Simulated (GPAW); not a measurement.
**Optical response of C**

Aim: the dielectric function of C, and the optical constants that follow from it. The cell comes from an older database entry, whose edges can differ from later determinations, mostly by under a per cent.

Program: GPAW 26.7.0. Level of theory: DFT, PBE, plane-wave PAW (GPAW data sets), scalar-relativistic, RPA, optical limit. Results are calculated unless marked as measured.

This is a report of a sequence of runs, with most program output left out.

The database entry behind the starting cell differs from later determinations by our own check (an axis about 1.2 % long against later determinations), so it need not match the best structure at ambient conditions.

## 1. Starting point

The structure is hexagonal, space group P6_3mc (No. 186). The conventional cell has a = 2.470 Å, b = 2.470 Å, c = 6.790 Å, α = 90.00°, β = 90.00°, γ = 120.00°. Nearest to C lie 3 C at 1.43 Å. Nearest to C lie 3 C at 1.43 Å.

Coordinates:

```cif
data_structure
_symmetry_space_group_name_H-M 'P6_3mc'
_symmetry_Int_Tables_number 186
_cell_length_a 2.4700
_cell_length_b 2.4700
_cell_length_c 6.7900
_cell_angle_alpha 90.000
_cell_angle_beta 90.000
_cell_angle_gamma 120.000
_cell_volume 35.88
loop_
_atom_site_label
_atom_site_type_symbol
_atom_site_symmetry_multiplicity
_atom_site_Wyckoff_symbol
_atom_site_fract_x
_atom_site_fract_y
_atom_site_fract_z
_atom_site_occupancy
C1 C 2 b 0.66667 0.33333 0.50500 1
C2 C 2 a 0.00000 0.00000 0.50000 1
```

## 2. Ground state

The self-consistent density comes first; it also tells whether there is a gap, which decides the occupations and the need for a Drude term.

This step: DFT, PBE, plane-wave PAW (GPAW data sets), scalar-relativistic, ground state (GPAW 26.7.0).

The input, gs.py:

```python
from ase import Atoms
from ase.dft.bandgap import bandgap
from gpaw import GPAW, PW, FermiDirac

atoms = Atoms(['C', 'C', 'C', 'C'],
              cell=[[2.470000000000, 0.000000000000, 0.000000000000],
                    [-1.235000000000, 2.139082747300, 0.000000000000],
                    [0.000000000000, 0.000000000000, 6.790000000000]],
              scaled_positions=[[0.666666666700, 0.333333333300, 0.505000000000],
                                [0.333333333300, 0.666666666700, 0.005000000000],
                                [0.000000000000, 0.000000000000, 0.500000000000],
                                [0.000000000000, 0.000000000000, 0.000000000000]],
              pbc=[True, True, True])
atoms.calc = GPAW(mode=PW(500), xc='PBE', kpts={'size': (12, 12, 4), 'gamma': True},
                  occupations=FermiDirac(0.05), maxiter=150, txt='gs.txt')
print('energy (eV)', atoms.get_potential_energy())
print('Fermi level (eV)', atoms.calc.get_fermi_level())
print('valence electrons', atoms.calc.get_number_of_electrons())
print('gap (eV)', bandgap(atoms.calc, output=None)[0])
print('direct gap (eV)', bandgap(atoms.calc, direct=True, output=None)[0])
atoms.calc.write('gs.gpw')
```

Command:

```sh
$ OMP_NUM_THREADS=1 python gs.py
```

Elapsed: 12 s, on 1 thread of Arm Neoverse V2, shared host; peak memory 0.15 GiB.

Numbers from this step:

- energy: -36.79 eV
- Fermi energy: 6.009 eV
- electrons: 16

There are states at the Fermi level within the smearing, so the occupations stay smeared and the carriers get a Drude term.

## 3. Bands for the response

The response needs many more empty bands than the density does.

This step: DFT, PBE, plane-wave PAW (GPAW data sets), scalar-relativistic, bands at fixed density (GPAW 26.7.0).

The input, nscf.py:

```python
from ase.dft.bandgap import bandgap
from gpaw import GPAW, FermiDirac

calc = GPAW('gs.gpw').fixed_density(kpts={'size': (18, 18, 6), 'gamma': True}, nbands=46, convergence={'bands': 40},
                                    occupations=FermiDirac(0.05), txt='nscf.txt')
print('gap (eV)', bandgap(calc, output=None)[0])
print('direct gap (eV)', bandgap(calc, direct=True, output=None)[0])
print('top band over the Fermi level (eV)', min(calc.get_eigenvalues(kpt=k)[39] for k in range(len(calc.get_ibz_k_points()))) - calc.get_fermi_level())
calc.write('full.gpw', mode='all')
```

Command:

```sh
$ OMP_NUM_THREADS=1 python nscf.py
```

Elapsed: 2.6 min, on 1 thread; peak memory 0.31 GiB.

## 4. Dielectric function, RPA

Local fields let the induced charge screen the field inside the cell, which as a rule lowers ε, most along directions where the density is uneven.

This step: DFT, PBE, plane-wave PAW (GPAW data sets), scalar-relativistic, RPA, optical limit (GPAW 26.7.0).

The input, df.py:

```python
from gpaw.response.df import DielectricFunction

df = DielectricFunction('full.gpw', frequencies={'type': 'nonlinear', 'domega0': 0.03, 'omega2': 8},
                        ecut=60,
                        eta=0.2,
                        nbands=40,
                        rate=0.05,
                        txt='df.txt')
for direction in ['x', 'z']:
    df.get_dielectric_function(xc='RPA', direction=direction, filename=f'df_{direction}.csv')
```

Command:

```sh
$ OMP_NUM_THREADS=1 python df.py
```

Run time: 19 s. Hardware: 1 thread; peak memory 0.21 GiB.

Read-outs, printed or worked out from the files:

* centre of weight of the strongest loss peak in the window: 27.66 eV

Some rows of df_x.csv (energy; Re and Im without local fields; Re and Im with them):

```text
0.000000, 366.266301, 0.000000, 366.130209, 0.000000
0.619237, -7.998557, 30.994731, -8.123062, 30.985799
1.279498, 4.507951, 15.568499, 4.381723, 15.538785
1.984998, 4.771912, 7.139431, 4.635468, 7.100817
2.740552, 4.590641, 8.772791, 4.459748, 8.686526
3.551683, 5.019694, 10.900494, 4.910188, 10.714044
4.424758, -4.274770, 8.290456, -4.236903, 8.225574
5.367152, -2.116815, 2.621350, -2.129523, 2.590656
6.387465, -0.413315, 1.263820, -0.441042, 1.240202
7.495775, 0.943773, 0.603695, 0.895746, 0.584779
8.703980, 2.010908, 0.376322, 1.935293, 0.357065
10.026223, 3.401204, 0.414197, 3.245449, 0.373402
11.479449, 5.815151, 2.831850, 5.557461, 2.262155
13.084136, 4.667539, 6.116683, 5.050511, 5.851314
14.865263, -1.305286, 3.721991, -1.027386, 3.923996
16.853625, -1.128218, 2.053824, -1.097156, 2.079960
19.087623, -0.918024, 1.181085, -0.912099, 1.192118
21.615770, -0.603044, 0.557157, -0.591282, 0.564666
24.500258, -0.042233, 0.510118, -0.037152, 0.524821
27.822136, 0.102495, 0.301568, 0.098253, 0.320740
31.689054, 0.366725, 0.212671, 0.364342, 0.214101
```

The Im ε has structure finer than the step of the table below, so its rows give means over 1 eV, whole bins alone (the curve runs from 0.305 to 36 eV). Peaks (eV: height): E ∥ x 1.2: 15.6, 2.4: 9.51, 3.8: 12.0, 13.7: 8.53; E ∥ z 3.7: 0.724, 11.3: 4.38, 12.6: 4.27, 14.3: 2.35, 16.1: 3.50, 32.5: 0.866.

Sum at mesh points, not converged in k. Im ε against photon energy; means over each step:

```
photon energy (eV)  E ∥ x   E ∥ z
                 1   18.2   0.224
                 2   8.64   0.476
                 3   8.53   0.494
                 4   10.8   0.616
                 5   4.30   0.285
                 6   1.80   0.135
                 7  0.862  0.0979
                 8  0.511  0.0957
                 9  0.346   0.145
                10  0.375   0.400
                11   1.08    2.76
                12   3.48    3.79
                13   5.77    3.18
                14   7.61    1.90
                15   4.12    1.44
                16   3.82    2.79
                17   2.13    1.18
                18   2.40   0.533
                19   1.14   0.347
                20   1.20   0.418
                21   1.09   0.534
                22  0.593   0.540
                23  0.813   0.483
                24  0.576   0.463
                25  0.581   0.543
                26  0.476   0.575
                27  0.402   0.735
                28  0.307   0.700
                29  0.273   0.641
                30  0.219   0.614
                31  0.207   0.703
                32  0.204   0.798
                33  0.202   0.803
                34  0.200   0.619
                35  0.178   0.591
```

Values under 1 per cm are given as 1; sum at mesh points, not converged in k. The absorption coefficient by photon energy:

```
photon energy (eV)  E ∥ x (1/cm)  E ∥ z (1/cm)
                 2         2.8e5         26494
                 4         9.3e5         86648
                 6         7.6e5         26375
                 8         1.7e5         22788
                10         1.1e5         87302
                12         9.6e5         1.3e6
                14         2.9e6         9.7e5
                16         3.1e6         1.8e6
                18         2.8e6         8.9e5
                20         1.7e6         4.6e5
                22         1.5e6         5.8e5
                24         1.5e6         5.4e5
                26         1.4e6         6.7e5
                28         9.6e5         9.8e5
                30         5.9e5         8.9e5
                32         5.3e5         1.2e6
                34         5.2e5         1.2e6
                36         3.9e5         1.1e6
```

The Im ε, E ∥ x has structure finer than the step of the table below, so its rows give means over 1 eV, whole bins alone (the curve runs from 0.305 to 36 eV). Peaks (eV: height): without local fields 1.2: 15.6, 3.8: 12.2, 13.7: 8.51; with local fields 1.2: 15.6, 2.4: 9.51, 3.8: 12.0, 13.7: 8.53.

Sum at mesh points, not converged in k. Table of Im ε, E ∥ x by photon energy; means over each step:

```
photon energy (eV)  without local fields  with local fields
                 1                  18.2               18.2
                 2                  8.69               8.64
                 3                  8.63               8.53
                 4                  11.0               10.8
                 5                  4.35               4.30
                 6                  1.83               1.80
                 7                 0.884              0.862
                 8                 0.532              0.511
                 9                 0.368              0.346
                10                 0.416              0.375
                11                  1.33               1.08
                12                  4.00               3.48
                13                  6.02               5.77
                14                  7.54               7.61
                15                  3.96               4.12
                16                  3.72               3.82
                17                  2.08               2.13
                18                  2.35               2.40
                19                  1.13               1.14
                20                  1.17               1.20
                21                  1.07               1.09
                22                 0.580              0.593
                23                 0.795              0.813
                24                 0.560              0.576
                25                 0.569              0.581
                26                 0.453              0.476
                27                 0.380              0.402
                28                 0.288              0.307
                29                 0.266              0.273
                30                 0.216              0.219
                31                 0.205              0.207
                32                 0.202              0.204
                33                 0.200              0.202
                34                 0.202              0.200
                35                 0.178              0.178
```

The reflectivity at normal incidence has structure finer than the step of the table below, so its rows give means over 1 eV, whole bins alone (the curve runs from 0.305 to 36 eV). Peaks (eV: height): E ∥ x 4.4: 52.8, 14.3: 44.1, 16.2: 49.7, 18.5: 53.3, 21.5: 46.8, 23.7: 31.6; E ∥ z 11.3: 21.8, 13.0: 24.6, 14.5: 16.3, 16.6: 35.3.

Sum at mesh points, not converged in k. Reflectivity at normal incidence against photon energy; means over each step:

```
photon energy (eV)  E ∥ x (%)  E ∥ z (%)
                 1       50.0       4.14
                 2       34.1       5.49
                 3       33.4       5.68
                 4       44.9       4.53
                 5       49.5       3.62
                 6       34.4       4.20
                 7       10.2       5.05
                 8       1.90       6.15
                 9       4.13       7.84
                10       8.24       11.3
                11       14.7       18.6
                12       20.6       19.5
                13       26.3       22.4
                14       39.0       12.0
                15       33.4       9.54
                16       42.8       20.2
                17       33.8       30.6
                18       38.3       14.7
                19       43.1       3.21
                20       27.6       1.41
                21       39.5       1.73
                22       33.0       1.89
                23       23.0       1.50
                24       28.3       1.21
                25       20.4       1.60
                26       23.1       1.76
                27       20.3       2.74
                28       17.6       2.72
                29       13.1       2.39
                30       10.3       2.08
                31       7.06       2.61
                32       5.90       3.47
                33       4.69       4.53
                34       4.34       3.64
                35       3.99       2.97
```

The loss function −Im 1/ε at q → 0 has structure finer than the step of the table below, so its rows give means over 1 eV, whole bins alone (the curve runs from 0.305 to 36 eV). Peaks (eV: height): E ∥ x 6.7: 0.999, 19.9: 0.904, 22.2: 1.65, 28.2: 2.96; E ∥ z 0.4: 1.38, 14.9: 0.634, 18.3: 1.97, 33.6: 0.775.

Sum at mesh points, not converged in k. Table of loss function −Im 1/ε at q → 0 by energy loss; means over each step:

```
energy loss (eV)   E ∥ x   E ∥ z
               1  0.0581  0.0582
               2  0.0917  0.0734
               3  0.0918  0.0735
               4  0.0859   0.119
               5   0.167  0.0631
               6   0.472  0.0259
               7   0.880  0.0158
               8   0.263  0.0126
               9  0.0727  0.0144
              10  0.0359  0.0228
              11  0.0404  0.0837
              12  0.0873   0.198
              13   0.102   0.333
              14   0.125   0.432
              15   0.232   0.486
              16   0.204   0.286
              17   0.387   0.807
              18   0.311    1.70
              19   0.492   0.822
              20   0.743   0.481
              21   0.586   0.454
              22    1.28   0.493
              23    1.17   0.446
              24    1.57   0.349
              25    1.72   0.376
              26    2.10   0.345
              27    2.49   0.423
              28    2.88   0.499
              29    2.46   0.498
              30    1.94   0.444
              31    1.32   0.460
              32    1.11   0.528
              33   0.908   0.683
              34   0.850   0.743
              35   0.742   0.668
```

At chosen wavelengths:

```
wavelength (nm)   n x    k x  R (%) x   1/α x   n z    k z  R (%) z   1/α z
           1064  3.36  2.140     43.0   40 nm  1.60  0.062      5.4  1.4 µm
            800  2.49  2.152     40.8   30 nm  1.65  0.138      6.3  461 nm
            450  2.66  1.633     33.8   22 nm  1.59  0.110      5.3  325 nm
            405  2.54  1.612     32.9   20 nm  1.63  0.157      6.0  206 nm
            365  2.85  1.582     34.2   18 nm  1.60  0.217      6.0  134 nm
            248  1.07  2.040     49.4  9.7 nm  1.46  0.095      3.6  207 nm
            193  0.66  0.909     26.2   17 nm  1.54  0.036      4.6  424 nm
```

In reflection the computed colour is grey: x = 0.303, y = 0.329, luminous reflectivity 19 %.

## 5. Summary of results

| Item | Value |
| --- | --- |
| centre of weight of the strongest loss peak in the window, first axis | 27.7 eV |

In words: At this level (PBE, RPA) C is a metal. The mesh is too coarse to trust the carriers' weight, the reflectivity or the colour to better than tens of per cent. In reflection the computed colour is grey: x = 0.303, y = 0.329, luminous reflectivity 19 %. The carriers' damping of 0.05 eV is typed, not computed; it shapes the response at the lowest energies. GPAW's carrier term has the form −ωp²/(ω + i·rate)², which damps like twice the rate and fails at low energy, so the curves leave the lowest energies out. The sum runs over mesh points 0.16 Å⁻¹ apart with no interpolation, so peaks are partly noise of the mesh, and the Drude plasma energy, a sum over the Fermi surface, isn't converged.

[Machine, clock and banner lines and Python warnings are left out of the logs.]

[Logs are printed without paths, hosts, clocks, repeated set-up lines and the standing remarks that a program may print on its own settings, such as how far it seeks lower states.]

[Hosts, paths, dates, database ids (printed as entryN), source tags and the programs' standing remarks are cut or masked in the printed files.]
